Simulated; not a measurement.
# C_O (0) in a 54-atom cell of SrO (Fm-3m), part 2 of 3

Wanted: the geometry of C_O at charge 0 in SrO (Fm-3m), and the states that it brings. We take a cell of 54 host atoms with 1 O taken out and 1 C put in.

Plane-wave PAW DFT, r2SCAN; relaxation and single points of a defect supercell.

So far: Starting point; Relaxation, r2SCAN.

**2. Relaxation, r2SCAN (continued)**

Level of this step: plane-wave PAW DFT, r2SCAN; relaxation of all atoms of a defect supercell; PAW set soft_1.

The steps of the relaxation:

| step | energy less that of the first step (eV) | largest force component (eV/Å) |
| --- | --- | --- |
| 1 | 0.0000 | 1.5543 |
| 2 | -0.3751 | 1.0803 |
| 3 | -0.7004 | 0.1182 |
| 4 | -0.7106 | 0.0382 |
| 5 | -0.7128 | 0.0313 |
| 6 | -0.7138 | 0.0152 |

The atoms that moved most (Å, from the sites as typed, ahead of the random displacement, the mean shift of all atoms taken out):

| atom | dx | dy | dz | length |
| --- | --- | --- | --- | --- |
| Sr33 | 0.121 | 0.007 | 0.008 | 0.122 |
| Sr43 | -0.121 | -0.009 | -0.006 | 0.121 |
| Sr31 | -0.010 | -0.066 | -0.002 | 0.067 |
| Sr45 | 0.011 | 0.065 | 0.002 | 0.066 |
| Sr49 | 0.010 | 0.002 | 0.063 | 0.064 |
| Sr27 | -0.009 | -0.003 | -0.063 | 0.064 |
| O8 | -0.048 | 0.001 | 0.001 | 0.048 |
| O24 | 0.046 | 0.000 | -0.002 | 0.046 |

The largest force component ends at 0.0152 eV/Å, within the tolerance of 0.02 eV/Å. The energy fell by 0.71 eV, counted from the randomly displaced start.

Neighbours of C52 at the end:

| atom | distance (Å) |
| --- | --- |
| Sr27 | 2.642 |
| Sr49 | 2.644 |
| Sr45 | 2.646 |
| Sr31 | 2.646 |
| Sr43 | 2.701 |
| Sr33 | 2.702 |
| O48 | 3.652 |
| O38 | 3.654 |
| O36 | 3.661 |
| O10 | 3.661 |
| O14 | 3.661 |
| O34 | 3.662 |
| O22 | 3.662 |
| O16 | 3.663 |
| O46 | 3.685 |
| O40 | 3.686 |

**3. Single point**

The relaxed structure is kept and the sampling changed to a 2×2×2 shifted mesh. This run also reports how far each state near the gap is spread, and the spin density at the nuclei.

The sampling is now a 2×2×2 shifted mesh.

File q0_M2.point/input.yaml:

```yaml
crystal:
  checkpoint: "../q0_M2.relax.run"
  host: checkpoint
basis:
  ecutwfc: 500
  xc_grid: 2
hamiltonian:
  xc: r2scan
  pseudopotentials: { kind: paw, paw: { folder: soft_1 } }
kpoints:
  mp_grid: { grid: [2, 2, 2], shift: [0.5, 0.5, 0.5] }
magnetization:
  spin_polarized: true
  initial_magnetization: 2
  spin_locking: { lock_magnetization: hard }
scf:
  occupations: { method: fermi_dirac, width: 0.01 }
  max_iter: 80
output:
  forces: true
  eigenvalues: true
  charged_corrections:
    epsilon: 3.86
    static_epsilon: 21.43
    defect_position: [0.666667, 0.666667, 0.333333]
  eigenstates: { localisation: true }
  populations: true
  efg: {}
  band_densities: [{ bands: [v1, v1] }, { bands: [c1, c1] }]
  write_density: true
  write_potential: true
  volumetric_format: npy
checkpoint:
  read: "../q0_M2.relax.run"
  write: "../q0_M2.point.run"
  compress: false
  write_wavefunctions: false
  write_every: 100000
```

Started as:

```sh
dft run input.yaml --threads 4 --pin off --max-ram 15073MiB --backend cpu --events-out ev --progress --plain --runs-dir out
```

Numbers of over 12 decimals in the logs are rounded to 6 here.

Log:

```text
[...]
crystal.checkpoint: the structure is that of <dir>, a `relax` run, at its step 6: its result, under r2scan at a charge of 0 e; 54 atoms read, 0 with a starting moment; crystal.structure_sha256 for this input is
Sr: output.efg is read without spin–orbit coupling, which moves field gradients at and beside such atoms by some per cent and up to a factor of two; PAW files take it under magnetization.noncollinear and magnetization.spin_orbit
[...]
Crystal: 54 atoms, lattice volume = 927.516 Å³
Basis set: ecut = 500 eV, 23505 PW (Γ), exchange–correlation on 160×160×160 points (8 copies of the dense FFT grid, shifted against one another)
Bands: 270, of which v1, the nominal top of the filled ones, is band 215 counted from 1 (214 counted from 0)
Symmetry: 1 space group operations
[...]
k-points: 4 of 8 (time reversal used)
[...]
Stability of the state it starts from, as read at its close in the collinear treatment: not read, because the mixer in use, unlike msr1, does not test its closes by its own steps (another_mixer); its run was given moments
Starting moments: Σ|m| = 2 μB on 54 of 54 sites; this step starts from the density that it was given
[...]
SCF iter   1: F=—  HF=-111107.775408 eV  |F-HF|=—  |Δ(HF+E_count)|=         —  Δρ=2.99e-4 (↑2.99e-4 ↓2.78e-4)  dr2=2.96e-3  dr2_τ=3.99e-5  dr2_m=9.50e-5  M=2.000 μB ∫|m|=2.094 μB  β_m=1.20  ethr=3.24e-7  ⟨swp⟩=13.2  Hψ=22369  notcnv=0  defer=15
eigensolver tolerance schedule calibrated: the retry pair's looser diagonalisation under-reported the residual by θ = 0.53 (0.13/decade); [...]
[...]
SCF iter   2: F=—  HF=-111107.775179 eV  |F-HF|=—  |Δ(HF+E_count)|=   2.29e-4  Δρ=2.04e-4 (↑1.14e-4 ↓2.04e-4)  dr2=8.04e-4  dr2_τ=1.04e-5  dr2_m=4.52e-5  M=2.000 μB ∫|m|=2.091 μB  β_m=1.20  ethr=3.24e-7  ⟨swp⟩=2.5  Hψ=3336  notcnv=0  defer=16  κ⁻¹=1.0e0(r=1)
[...]
SCF iter  17: F=-111107.779217 eV  HF=-111107.779217 eV  |F-HF|=5.46e-9  |Δ(HF+E_count)|=   3.11e-8  Δρ=1.02e-6 (↑6.59e-7 ↓1.02e-6)  dr2=2.46e-8  dr2_τ=5.59e-11  dr2_m=4.80e-10  M=2.000 μB ∫|m|=2.082 μB  ethr=6.85e-12  ⟨swp⟩=11.0  Hψ=14827  notcnv=0
SCF 1 converged in 17 iterations: F = -111107.779217 eV  dr2 = 2.46e-8
[...]
at 1 of the mixer's solves, the last at iteration 4, it left a direction of its history that read negative out of its fit and stepped the other way along it
this state was not tested for a lower state beside it, because the mixer in use, unlike msr1, does not test its closes by its own steps (another_mixer; see scf.mixing.algorithm and scf.lower_state_search)
SCF converged after 17 iterations
Magnetization: 2.0000 μB (216.0000 up, 214.0000 down)
Absolute magnetization: 2.0805 μB (∫|ρ↑−ρ↓|, with the PAW one-centre terms)
[...]
Per-site moments (μB) at R_I (Å): [(4.9534001805177315e-5, 1.058202), (0.011895, 1.036263), (4.984912712340239e-5, 1.058547), [... 51 left out ...]
Free energy (F): -111107.779217 eV
[...]
Internal energy: -111107.779217 eV  (E = F + TS)
E sigma→0 (E₀):  -111107.779217 eV
Fermi energy:    9.773984 (↑ 10.109736, ↓ 9.773984) eV
[...]
--- Forces (eV/Å), atoms counted from 1 ---
  atom   1  Sr     0.01263343    -0.00086003    -0.00196109
  atom   2  O      0.00709588     0.00653668     0.00169279
  [... 7 atoms left out ...]
  atom  10  O     -0.01729814     0.03347739    -0.00575882
  [... 5 atoms left out ...]
  atom  16  O      0.02091648    -0.02172389    -0.02330595
  [... 10 atoms left out ...]
  atom  27  Sr     0.03140922     0.01785463     0.02237010
  [... 3 atoms left out ...]
  atom  31  Sr     0.03635144     0.03593781     0.01158524
  [... 1 atom left out ...]
  atom  33  Sr     0.04110076    -0.02520868    -0.02712169
  [... 9 atoms left out ...]
  atom  43  Sr    -0.05148313     0.03208119     0.01900059
  [... 1 atom left out ...]
  atom  45  Sr    -0.04367144    -0.02787976    -0.01503141
  [... 2 atoms left out ...]
  atom  48  O      0.00137420    -0.00270531     0.00115307
  atom  49  Sr    -0.03782471    -0.01230523    -0.02564813
  [... 2 atoms left out ...]
  atom  52  C      0.00146706    -0.00143885     0.00219224
  [... 2 atoms left out ...]
  max |Σ_I F_I| component: 1.94e-3 eV/Å
--- PAW observables at the nuclei: V_zz in 10²¹ V/m², potentials from the cell's mean, atoms counted from 1 ---
  [... 18 lines on atoms farther from the defect left out ...]
  atom  10  O  V_zz =    +0.212052   η = 0.3727   by run symmetry: allowed
            electrostatic potential = -625.964322 V   contact ρ = 2155.775882 e/Å³   contact ρ_s (e/Å³): all electrons +0.011595, valence +0.019659
  [... 10 lines on atoms farther from the defect left out ...]
  atom  16  O  V_zz =    -0.046227   η = 0.3764   by run symmetry: allowed
[...]
atom  27  Sr V_zz =    +1.217208   η = 0.4209   by run symmetry: allowed
[...]
atom  31  Sr V_zz =    +1.180112   η = 0.4354   by run symmetry: allowed
[...]
atom  33  Sr V_zz =    -5.628581   η = 0.0114   by run symmetry: allowed
[...]
atom  43  Sr V_zz =    -5.555084   η = 0.0063   by run symmetry: allowed
[...]
atom  45  Sr V_zz =    +1.281604   η = 0.3882   by run symmetry: allowed
[...]
atom  48  O  V_zz =    -0.082283   η = 0.4374   by run symmetry: allowed
[...]
atom  49  Sr V_zz =    +1.240006   η = 0.4323   by run symmetry: allowed
[...]
atom  52  C  V_zz =    -6.134739   η = 0.0049   by run symmetry: allowed
[...]
--- Band table (eV; the first three rows and the last of 8) ---
[...]
[... further k-points left out ...]
--- Löwdin populations: 54 sites ---
  site symbol       q [e]    m [muB]
     0     Sr      8.3325    -0.0001
     1      O      7.3752     0.0119
  [... 7 atoms left out ...]
     9      O      7.3739     0.0046
  [... 5 atoms left out ...]
    15      O      7.3744     0.0056
  [... 10 atoms left out ...]
    26     Sr      8.3272     0.0168
  [... 3 atoms left out ...]
    30     Sr      8.3275     0.0165
  [... 1 atom left out ...]
    32     Sr      8.3537    -0.0064
  [... 9 atoms left out ...]
    42     Sr      8.3538    -0.0064
  [... 1 atom left out ...]
    44     Sr      8.3275     0.0165
  [... 2 atoms left out ...]
    47      O      7.3739     0.0061
    48     Sr      8.3273     0.0167
  [... 2 atoms left out ...]
    51      C      5.3887     1.7879
  [... 2 atoms left out ...]
  spilling = 0.018258 (of n_electrons = 430.000000)
--- Band densities, each state counted as filled ---
  window                                       electrons  max residual (eV)  cut levels
  bands: [v1, v1]                    1.000000 + 1.000000             2.4e-4           0
  bands: [c1, c1]                    1.000000 + 1.000000             2.9e-4           0
```

Elapsed: 5.4 min, on 4 threads of Intel Xeon Platinum 8223CL at 3.00GHz (Skylake/Cascade Lake), shared host; peak memory 6.5 GiB.

Reading the cycles: dr2 is the Hartree energy of the density residual (eV), the measure of convergence; HF is the Harris–Foulkes estimate of the energy, which meets the free energy F at convergence.

Under r2SCAN at a 2×2×2 shifted mesh the largest force component on this structure is 0.05 eV/Å.

From eigenstates.tsv, first k-point; energies on the run's zero. The participation number counts the atoms that a state is spread over, of 54; bands count from 0.

| spin | band | energy (eV) | occupation | participation | largest share on | share |
| --- | --- | --- | --- | --- | --- | --- |
| down | 208 | 7.342 | 1.00 | 22.9 | O44 | 0.08 |
| down | 209 | 7.342 | 1.00 | 22.2 | O4 | 0.07 |
| down | 210 | 7.357 | 1.00 | 21.5 | O44 | 0.06 |
| down | 211 | 7.422 | 1.00 | 23.1 | O18 | 0.06 |
| down | 212 | 7.431 | 1.00 | 21.9 | O44 | 0.06 |
| down | 213 | 9.252 | 1.00 | 2.1 | C52 | 0.69 |
| down | 214 | 10.346 | 0.00 | 2.4 | C52 | 0.64 |
| down | 215 | 10.369 | 0.00 | 2.4 | C52 | 0.64 |
| down | 216 | 11.787 | 0.00 | 49.3 | Sr33 | 0.03 |
| down | 217 | 11.794 | 0.00 | 49.2 | Sr13 | 0.03 |
| down | 218 | 11.843 | 0.00 | 49.5 | Sr5 | 0.03 |
| up | 210 | 7.355 | 1.00 | 21.2 | O44 | 0.07 |
| up | 211 | 7.413 | 1.00 | 22.0 | O18 | 0.06 |
| up | 212 | 7.422 | 1.00 | 20.7 | O44 | 0.07 |
| up | 213 | 7.769 | 1.00 | 3.0 | C52 | 0.57 |
| up | 214 | 7.798 | 1.00 | 3.1 | C52 | 0.56 |
| up | 215 | 8.695 | 1.00 | 2.0 | C52 | 0.70 |
| up | 216 | 11.760 | 0.00 | 49.4 | Sr23 | 0.03 |
| up | 217 | 11.780 | 0.00 | 49.4 | Sr49 | 0.03 |
| up | 218 | 11.819 | 0.00 | 49.3 | Sr5 | 0.03 |
| up | 219 | 12.244 | 0.00 | 49.0 | Sr33 | 0.03 |
| up | 220 | 12.261 | 0.00 | 48.9 | Sr33 | 0.03 |

Under r2SCAN at the first k-point of a 2×2×2 shifted mesh, the highest filled state is spin down, spread over 2 of 54 atoms, and the lowest empty one, 1.09 eV above it, is spin down, spread over 2 of 54 atoms.

Valence electrons by atom (Löwdin), nearest atoms first, with the excess over far atoms of the same element, which can also hold differences between inequivalent host sites (the log counts sites from 0):

| atom | distance from the centre (Å) | electrons | excess |
| --- | --- | --- | --- |
| C52 | 0.01 | 5.389 | - |
| Sr45 | 2.64 | 8.328 | -0.005 |
| Sr27 | 2.64 | 8.327 | -0.005 |
| Sr49 | 2.64 | 8.327 | -0.005 |
| Sr31 | 2.65 | 8.327 | -0.005 |
| Sr43 | 2.70 | 8.354 | 0.022 |
| Sr33 | 2.70 | 8.354 | 0.022 |
| O48 | 3.65 | 7.374 | -0.002 |

The largest moments in the atoms' spheres: C52 1.31, Sr27 0.03, Sr49 0.03, Sr45 0.03, Sr31 0.03, O30 0.01 μB.

Isotropic hyperfine couplings from the contact spin densities (Fermi contact term with core polarisation, no dipolar part), the largest:

| atom | isotope | distance from the centre (Å) | contact spin density (e/Å³) | A (MHz) |
| --- | --- | --- | --- | --- |
| C52 | 13C | 0.01 | 0.501 | 41.7 |
| Sr27 | 87Sr | 2.64 | 1.44 | -20.7 |
| Sr49 | 87Sr | 2.64 | 1.43 | -20.6 |
| Sr45 | 87Sr | 2.64 | 1.41 | -20.3 |
| Sr31 | 87Sr | 2.65 | 1.41 | -20.3 |
| Sr43 | 87Sr | 2.70 | -0.399 | 5.8 |
| Sr33 | 87Sr | 2.70 | -0.399 | 5.7 |
| O30 | 17O | 5.16 | 0.0528 | -2.4 |
| O2 | 17O | 5.16 | 0.0527 | -2.4 |
| O20 | 17O | 5.16 | 0.0521 | -2.3 |

Spin density in the ac plane at fractional y = 0.667, through the centre, with atoms of O and C within 0.45 Å of it.

Values in e/Å³, 13 rows by 16 columns, each cell a mean:
```
0.00 0.00 0.00 0.00 0.00 0.00 0.00 0.00 0.00 0.00 0.00 0.00 0.00 0.00 0.00 0.00
0.00 0.00 0.00 0.00 0.00 0.00 0.00 0.00 0.00 0.00 0.00 0.00 0.00 0.00 0.00 0.00
0.00 0.00 0.00 0.00 0.00 0.00 0.00 0.00 0.00 0.00 0.00 0.00 0.00 0.00 0.00 0.00
0.00 0.00 0.00 0.00 0.00 0.00 0.00 0.00 0.00 0.00 0.00 0.00 0.00 0.00 0.00 0.00
0.00 0.00 0.00 0.00 0.00 0.01 0.00 0.00 0.00 0.00 0.00 0.00 0.00 0.00 0.00 0.00
0.00 0.00 0.00 0.00 0.00 0.00 0.00 0.00 0.00 0.00 0.00 0.00 0.00 0.00 0.00 0.00
0.00 0.00 0.00 0.00 0.00 0.00 0.00 0.00 0.01 0.01 0.01 0.00 0.00 0.00 0.00 0.00
0.00 0.00 0.00 0.00 0.00 0.00 0.00 0.01 0.05 0.15 0.12 0.06 0.01 0.00 0.00 0.00
0.01 0.00 0.00 0.00 0.00 0.01 0.00 0.00 0.04 0.26 0.51 0.47 0.12 0.02 0.00 0.01
0.00 0.00 0.00 0.00 0.00 0.00 0.00 0.00 0.01 0.04 0.11 0.19 0.13 0.03 0.00 0.00
0.00 0.00 0.00 0.00 0.00 0.00 0.00 0.00 0.00 0.00 0.01 0.01 0.02 0.01 0.00 0.00
0.00 0.00 0.00 0.00 0.00 0.00 0.00 0.00 0.00 0.00 0.00 0.00 0.00 0.00 0.00 0.00
0.00 0.00 0.00 0.00 0.00 0.00 0.00 0.00 0.00 0.00 0.00 0.00 0.00 0.00 0.00 0.01
```
Columns run along a (10.9 Å), rows up along c (10.9 Å). Atoms in or near the plane, at fractional coordinates: O at (0.00, 0.00), O at (0.00, 0.33), O at (0.00, 0.67), O at (0.33, 0.00), O at (0.33, 0.33), O at (0.33, 0.67), O at (0.67, 0.00), C at (0.67, 0.33), O at (0.67, 0.67).

[end of part 2 of 3]

[Logs are printed without paths, hosts, clocks, repeated set-up lines and the standing remarks that a program may print on its own settings, such as how far it seeks lower states.]

[Hosts, paths, dates, database ids (printed as entryN), source tags and the programs' standing remarks are cut or masked in the printed files.]

[A defect's name tells the site on which it was built; relaxed atoms can leave that site.]

[For some hosts the program warned that the k-mesh of the response run may be too coarse for force constants and the static dielectric constant; such warnings are not shown here.]
